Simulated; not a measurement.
# TlBr (Pm-3m): converging a phonon calculation, part 3 of 4

How do the frequencies of TlBr (Pm-3m) move with q mesh, k mesh and cutoff?

DFT PBE, scalar-relativistic, plane waves, PAW; PAW set soft_1.

So far. Step 10 (Another k mesh, k-mesh 8×8×8, q mesh 2×2×2): The highest optical mode at the zone centre (no LO-TO term) is 17.6 cm⁻¹, -0.1 cm⁻¹ against the base run. Step 11 (Another k mesh, q mesh 2×2×2): The highest optical mode at the zone centre (no LO-TO term) is 17.6 cm⁻¹, +0.0 cm⁻¹ against the base run. The relaxed cell has a = 4.052 Å (conventional setting).

## 12. Another k mesh, k-mesh 18×18×18, q mesh 2×2×2

The k mesh is changed to 18×18×18 on a small fixed q mesh, to find the coarsest that serves.

input.yaml

```yaml
crystal:
  lattice:
    - [4.0524832478, 0.0, 0.0]
    - [0.0, 4.0524832478, 0.0]
    - [0.0, 0.0, 4.0524832478]
  atoms:
    - { symbol: Tl, position: [0.0, 0.0, 0.0] }
    - { symbol: Br, position: [0.5, 0.5, 0.5] }
kpoints:
  mp_grid: { grid: [18, 18, 18] }
hamiltonian:
  xc: pbe
  pseudopotentials: { kind: paw, paw: { folder: soft_1 } }
scf:
  occupations: { method: fixed }
output:
  eigenvalues: true
phonons:
  method: dfpt
  dielectric: true
  rigid_motions: translations
  qmesh: [2, 2, 2]
  temperatures: { t_max: 1000, t_step: 50 }
  qpath:
    path:
      - [[0.0, 0.0, 0.0], [0.0, 0.5, 0.0], [0.5, 0.5, 0.0], [0.0, 0.0, 0.0], [0.5, 0.5, 0.5], [0.0, 0.5, 0.0]]
      - [[0.5, 0.5, 0.5], [0.5, 0.5, 0.0]]
    npoints: 10
```

Command:

```
$ dft run input.yaml --threads 4 --pin off --max-ram 10240MiB --backend cpu --events-out ev --progress --plain --runs-dir out
```

Numbers of over 12 decimals in the logs are rounded to 6 here.

The program printed:

```text
[...]
Crystal: 2 atoms, lattice volume = 66.552 Å³
Basis set: ecut = 420 eV, 1309 PW (Γ), exchange–correlation on 60×60×60 points (8 copies of the dense FFT grid, shifted against one another)
Bands: 14, of which v1, the nominal top of the filled ones, is band 10 counted from 1 (9 counted from 0)
Symmetry: 48 space group operations
k-points: 550 of 5832 (irreducible under 8 space group operations, time reversal used)
[...]
optical modes at Γ + LO–TO along q̂ = [0.0000, 1.0000, 0.0000]:
      ω (cm⁻¹)  modes    IR ((D/Å)²/amu)
         17.63      2             3.3944
         99.31      1             1.6972
  optical modes at Γ + LO–TO along q̂ = [0.0000, 0.0000, 1.0000]:
      ω (cm⁻¹)  modes    IR ((D/Å)²/amu)
         17.63      2             3.3944
         99.31      1             1.6972
--- Phonons (arbitrary-q DFPT): 4 irreducible q on the 2×2×2 mesh ---
[...]
interpolated dispersion: 63 rows × 6 modes
[...]
[key lines of the parts left out:]
SCF converged after 9 iterations
Free energy (F): -14231.192799 eV
Fermi energy:    4.531812 eV
```

It took 3.6 min on 4 threads of Arm Neoverse V1, shared host; peak memory 2.1 GiB; 14 min of CPU time.

Frequencies (cm⁻¹) solved at each irreducible wavevector; negative means imaginary. Frequencies by wavevector, by row:

```
q in reciprocal lattice units  star  mode 1  mode 2  mode 3  mode 4  mode 5  mode 6
                        0 0 0     1       0       0       0    17.6    17.6    17.6
                     0 0 -0.5     3     9.4     9.4    42.3    42.3    60.5    97.9
                  0 -0.5 -0.5     3    -9.3    24.4    35.8    35.8    57.1    57.1
               -0.5 -0.5 -0.5     1      36      36      36      79      79      79
```

The highest optical mode at the zone centre (no LO-TO term) is 17.6 cm⁻¹, +0.0 cm⁻¹ against the base run.

## 13. The series together

Times are for 4 threads of Arm Neoverse V1, shared host. The series side by side:

```
no.    k-mesh  lowest mode on the q mesh (acoustic modes at Γ apart) (cm⁻¹)  highest frequency on the path or at a solved wavevector (cm⁻¹)     time  memory (GiB)
  1     8×8×8                                                         -9.34                                                            99.3     35 s          0.60
  2  12×12×12                                                         -9.32                                                            99.3     80 s          0.96
  3  18×18×18                                                         -9.32                                                            99.3  3.6 min           2.1
```

The runs together. Phonon density of states against wavenumber; read off at these points; values in 1/cm⁻¹/cell:

```
wavenumber (cm⁻¹)    8×8×8  12×12×12 = 18×18×18
             -9.5   8.0e-5               7.0e-5
             -6.5  0.00651              0.00645
             -3.5  0.00661              0.00662
             -0.5  0.00706              0.00703
              2.5  0.00973              0.00967
              5.5   0.0197               0.0197
              8.5   0.0790               0.0788
              9.5   0.0964               0.0966
             11.5   0.0645               0.0646
             14.5   0.0568               0.0568
             17.5   0.0534               0.0534
             19.5   0.0597               0.0597
             22.5   0.0582               0.0581
             25.5   0.0697               0.0696
             28.5   0.0877               0.0876
             31.5    0.117                0.117
             34.5    0.145                0.145
             37.5    0.145                0.145
             39.5    0.176                0.176
             40.5    0.157                0.157
             43.5    0.101                0.101
             46.5    0.104                0.104
             49.5   0.0398               0.0398
             52.5   0.0618               0.0616
             53.5    0.109                0.108
             55.5   0.0843               0.0842
             58.5   0.0591               0.0592
             61.5   0.0369               0.0369
             64.5   0.0333               0.0333
             67.5   0.0349               0.0349
             70.5   0.0482               0.0481
             72.5   0.0735               0.0739
             75.5   0.0406               0.0407
             78.5   0.0273               0.0273
             81.5   0.0242               0.0242
             84.5   0.0236               0.0236
             87.5   0.0245               0.0246
             90.5   0.0243               0.0244
             93.5   0.0262               0.0262
             96.5   0.0273               0.0273
             99.5   8.1e-4               8.2e-4
```

The partial phonon density of states, Br has structure finer than the step of the table below, so its rows give means over 5 cm⁻¹, whole bins alone (the curve runs from -19.1 to 112 cm⁻¹). Peaks (cm⁻¹: height): 8×8×8 40.4: 0.0785, 56.1: 0.0655, 71.0: 0.0533; 12×12×12 = 18×18×18 40.4: 0.0785, 56.1: 0.0655, 71.0: 0.0533.

The runs together, line Br. The partial phonon density of states, Br by wavenumber; means over each step; values in 1/cm⁻¹/cell:

```
wavenumber (cm⁻¹)    8×8×8  12×12×12 = 18×18×18
               -5   5.6e-6               5.4e-6
                0   8.2e-5               8.2e-5
                5   4.0e-4               4.0e-4
               10   8.9e-4               9.0e-4
               15  0.00117              0.00117
               20  0.00296              0.00295
               25  0.00928              0.00927
               30   0.0269               0.0269
               35   0.0534               0.0533
               40   0.0722               0.0723
               45   0.0523               0.0523
               50   0.0473               0.0473
               55   0.0611               0.0611
               60   0.0484               0.0485
               65   0.0347               0.0347
               70   0.0486               0.0486
               75   0.0439               0.0440
               80   0.0250               0.0251
               85   0.0226               0.0226
               90   0.0211               0.0211
               95   0.0203               0.0203
              100  0.00713              0.00716
              105   1.5e-4               1.5e-4
```

## 14. Another cutoff, cutoff 170 eV, q mesh 2×2×2

The cutoff is set to 170 eV on a small fixed q mesh.

input.yaml, as its differences from that of step 12:

```diff
@@ -9,3 +9,3 @@
 kpoints:
-  mp_grid: { grid: [18, 18, 18] }
+  mp_grid: { grid: [12, 12, 12] }
 hamiltonian:
@@ -19,4 +19,2 @@
   method: dfpt
-  dielectric: true
-  rigid_motions: translations
   qmesh: [2, 2, 2]
@@ -28 +26,3 @@
     npoints: 10
+basis:
+  ecutwfc: 170
```

The program printed:

```text
Warning: basis.ecutwfc = 170 eV is below the records' recommended 420 eV, and the density's cutoff is lower with it unless basis.ecutrho_ratio is high enough to keep the records' density cutoff: compare with a run at a higher cutoff
[...]
Crystal: 2 atoms, lattice volume = 66.552 Å³
Basis set: ecut = 170 eV, 341 PW (Γ), exchange–correlation on 36×36×36 points (8 copies of the dense FFT grid, shifted against one another)
Bands: 14, of which v1, the nominal top of the filled ones, is band 10 counted from 1 (9 counted from 0)
Symmetry: 48 space group operations
k-points: 84 of 1728
[...]
SCF iter   1: F=—  HF=-14221.153630 eV  |F-HF|=—  |Δ(HF+E_count)|=         —  Δρ=6.04e-2  dr2=1.38e0  ethr=3.10e-3  ⟨swp⟩=3.7  Hψ=5172  notcnv=0  defer=151
[...]
SCF iter   9: F=-14220.572783 eV  HF=-14220.572783 eV  |F-HF|=1.64e-11  |Δ(HF+E_count)|=  2.75e-10  Δρ=9.77e-8  dr2=5.93e-12  ethr=1.00e-12  ⟨swp⟩=6.2  Hψ=5802  notcnv=0
SCF 1 converged in 9 iterations: F = -14220.572783 eV  dr2 = 5.93e-12
[...]
k-points: 196 of 1728 (irreducible under 8 space group operations, time reversal used)
[...]
SCF iter   3: F=-14220.572783 eV  HF=-14220.572783 eV  |F-HF|=5.46e-12  |Δ(HF+E_count)|=  7.28e-12  Δρ=4.59e-8  dr2=1.06e-12  ethr=1.00e-12  ⟨swp⟩=1.0  Hψ=6272  notcnv=0
SCF 2 converged in 3 iterations: F = -14220.572783 eV  dr2 = 1.06e-12
[...]
SCF converged after 9 iterations
Free energy (F): -14220.572783 eV
[...]
Internal energy: -14220.572783 eV  (E = F + TS)
E sigma→0 (E₀):  -14220.572783 eV
Fermi energy:    4.353546 eV
[...]
--- Band table (eV; the first three rows and the last of 84) ---
  k-point 0: bands = [... 6 lower, -0.2744, 3.5003, 3.5003, 3.5003, 11.8053, 11.8053, 11.9739, 11.9739]
  k-point 1: bands = [... 6 lower, -0.3159, 3.5243, 3.5265, 3.5265, 11.0032, 11.8421, 11.8485, 11.8485]
  k-point 2: bands = [... 6 lower, -0.4337, 3.5955, 3.6019, 3.6019, 9.9266, 11.6127, 11.6127, 11.9776]
  k-point 83: bands = [... 6 lower, 1.2431, 2.9262, 2.9262, 2.9262, 7.2023, 7.2023, 7.2023, 17.3466]
[...]
ASR residual: 2.055e-3 → 0.000e0 eV/Å²; symmetrization residual: 2.807e-5 eV/Å²
  ASR residual per site (eV/Å²): 2.94e-4 2.06e-3
  Γ frequencies (cm⁻¹): 0.00 0.00 0.00 73.86 73.86 73.86
  Unit cell's response to a homogeneous field, on a k mesh of 12×12×12: 1 representative field direction (Σ response iterations 9)
  ε∞ (high-frequency dielectric tensor):
        5.056087    -0.000000     0.000000
       -0.000000     5.056087     0.000000
        0.000000     0.000000     5.056087
  ε⁰ (static dielectric tensor): not given — the deck does not say what the cell's rigid motions are, and on a molecule in a box or a wire the rigid rotations would enter the sum over the modes at Γ. For a crystal or a slab, whose only rigid motions are the translations, set phonons.rigid_motions: translations.
  Born effective charges Z* (e; rows j = field, columns β = displacement):
    site 0:
         1.95825   -0.00000   -0.00000
        -0.00000    1.95825    0.00000
         0.00000    0.00000    1.95825
    site 1:
        -1.95825    0.00000    0.00000
         0.00000   -1.95825    0.00000
         0.00000    0.00000   -1.95825
  Z* charge neutrality: 1.423e-4 e pre-enforcement
  k-mesh period / interband length: 48.6 Å / 2.21 Å = 21.98 at k = (0.0000, 0.0000, -0.5000), direct gap 2.522 eV — 14 or more, which is no proof of convergence
  optical modes at Γ without the LO–TO term, one row a degenerate level:
      ω (cm⁻¹)  modes    IR ((D/Å)²/amu)
         73.86      3             4.6202
  optical modes at Γ + LO–TO along q̂ = [1.0000, 0.0000, 0.0000]:
      ω (cm⁻¹)  modes    IR ((D/Å)²/amu)
         73.86      2             3.0802
        123.35      1             1.5401
  optical modes at Γ + LO–TO along q̂ = [0.0000, 1.0000, 0.0000]:
      ω (cm⁻¹)  modes    IR ((D/Å)²/amu)
         73.86      2             3.0802
        123.35      1             1.5401
  optical modes at Γ + LO–TO along q̂ = [0.0000, 0.0000, 1.0000]:
      ω (cm⁻¹)  modes    IR ((D/Å)²/amu)
         73.86      2             3.0802
        123.35      1             1.5401
--- Phonons (arbitrary-q DFPT): 4 irreducible q on the 2×2×2 mesh ---
[...]
interpolated dispersion: 63 rows × 6 modes
[...]
zero-point energy: 0.024327 eV/cell   skipped modes (ω ≤ 0): 3   left out of the sums: 1.22e-4 of the cell's modes: C_V's classical limit lies that fraction below 3 k_B per atom; for a crystal, a wire or a layer, F and S can be off by more, and a phonons.interpolated_qmesh denser along its periods is the remedy for the sampling
```

It took 26 s on 4 threads; peak memory 0.54 GiB; 94 s of CPU time.

The run finished; it serves as a test, and its numbers are not taken as the result.

## 15. Another cutoff, cutoff 230 eV, q mesh 2×2×2

The cutoff is set to 230 eV on a small fixed q mesh.

input.yaml, as its differences from that of step 14:

```diff
@@ -27,2 +27,2 @@
 basis:
-  ecutwfc: 170
+  ecutwfc: 230
```

The program printed:

```text
[...]
Crystal: 2 atoms, lattice volume = 66.552 Å³
Basis set: ecut = 230 eV, 515 PW (Γ), exchange–correlation on 48×48×48 points (8 copies of the dense FFT grid, shifted against one another)
Bands: 14, of which v1, the nominal top of the filled ones, is band 10 counted from 1 (9 counted from 0)
Symmetry: 48 space group operations
k-points: 84 of 1728
[...]
SCF iter   1: F=—  HF=-14230.455072 eV  |F-HF|=—  |Δ(HF+E_count)|=         —  Δρ=2.74e-2  dr2=8.48e-1  ethr=3.10e-3  ⟨swp⟩=4.0  Hψ=5065  notcnv=0  defer=138
[...]
SCF iter   9: F=-14230.165690 eV  HF=-14230.165690 eV  |F-HF|=1.82e-12  |Δ(HF+E_count)|=  2.93e-10  Δρ=5.17e-8  dr2=1.29e-12  ethr=1.00e-12  ⟨swp⟩=6.2  Hψ=6472  notcnv=0
SCF 1 converged in 9 iterations: F = -14230.165690 eV  dr2 = 1.29e-12
[...]
k-points: 196 of 1728 (irreducible under 8 space group operations, time reversal used)
[...]
SCF iter   4: F=-14230.165690 eV  HF=-14230.165690 eV  |F-HF|=1.82e-12  |Δ(HF+E_count)|=  2.00e-11  Δρ=2.88e-7  dr2=4.09e-11  ethr=1.00e-12  ⟨swp⟩=5.0  Hψ=9617  notcnv=0
SCF 2 converged in 4 iterations: F = -14230.165690 eV  dr2 = 4.09e-11
[...]
SCF converged after 9 iterations
Free energy (F): -14230.165690 eV
[...]
Internal energy: -14230.165690 eV  (E = F + TS)
E sigma→0 (E₀):  -14230.165690 eV
Fermi energy:    4.509928 eV
[...]
--- Band table (eV; the first three rows and the last of 84) ---
  k-point 0: bands = [... 6 lower, -0.0060, 3.4647, 3.4647, 3.4647, 11.6642, 11.6642, 11.6642, 11.7332]
  k-point 1: bands = [... 6 lower, -0.0519, 3.4912, 3.4913, 3.4913, 10.8343, 11.5834, 11.5834, 11.7789]
  k-point 2: bands = [... 6 lower, -0.1830, 3.5656, 3.5656, 3.5753, 9.7310, 11.3401, 11.3401, 11.9028]
  k-point 83: bands = [... 6 lower, 1.7028, 2.8742, 2.8742, 2.8742, 6.9306, 6.9306, 6.9306, 17.0725]
[...]
ASR residual: 6.845e-5 → 0.000e0 eV/Å²; symmetrization residual: 4.987e-5 eV/Å²
  ASR residual per site (eV/Å²): 6.84e-5 3.17e-5
  Γ frequencies (cm⁻¹): 0.00 0.00 0.00 15.10 15.10 15.10
[...]
ε∞ (high-frequency dielectric tensor):
        5.572583    -0.000000     0.000000
        0.000000     5.572583     0.000000
        0.000000     0.000000     5.572583
[...]
Born effective charges Z* (e; rows j = field, columns β = displacement):
    site 0:
         2.02592   -0.00000   -0.00000
         0.00000    2.02592    0.00000
        -0.00000    0.00000    2.02592
    site 1:
        -2.02592    0.00000    0.00000
         0.00000   -2.02592    0.00000
         0.00000    0.00000   -2.02592
  Z* charge neutrality: 3.159e-5 e pre-enforcement
[...]
optical modes at Γ without the LO–TO term, one row a degenerate level:
      ω (cm⁻¹)  modes    IR ((D/Å)²/amu)
         15.10      3             4.9451
  optical modes at Γ + LO–TO along q̂ = [1.0000, 0.0000, 0.0000]:
      ω (cm⁻¹)  modes    IR ((D/Å)²/amu)
         15.10      2             3.2967
         98.53      1             1.6484
  optical modes at Γ + LO–TO along q̂ = [0.0000, 1.0000, 0.0000]:
      ω (cm⁻¹)  modes    IR ((D/Å)²/amu)
         15.10      2             3.2967
         98.53      1             1.6484
  optical modes at Γ + LO–TO along q̂ = [0.0000, 0.0000, 1.0000]:
      ω (cm⁻¹)  modes    IR ((D/Å)²/amu)
         15.10      2             3.2967
         98.53      1             1.6484
--- Phonons (arbitrary-q DFPT): 4 irreducible q on the 2×2×2 mesh ---
[...]
interpolated dispersion: 63 rows × 6 modes
[...]
```

The job ended after 33 s (4 threads; peak memory 0.68 GiB).

The run finished; it serves as a test, and its numbers are not taken as the result.

(Continued in part 4 of 4.)

[Logs are printed without paths, hosts, clocks, repeated set-up lines and the standing remarks that a program may print on its own settings, such as how far it seeks lower states.]

[Hosts, paths, dates, database ids (printed as entryN), source tags and the programs' standing remarks are cut or masked in the printed files.]
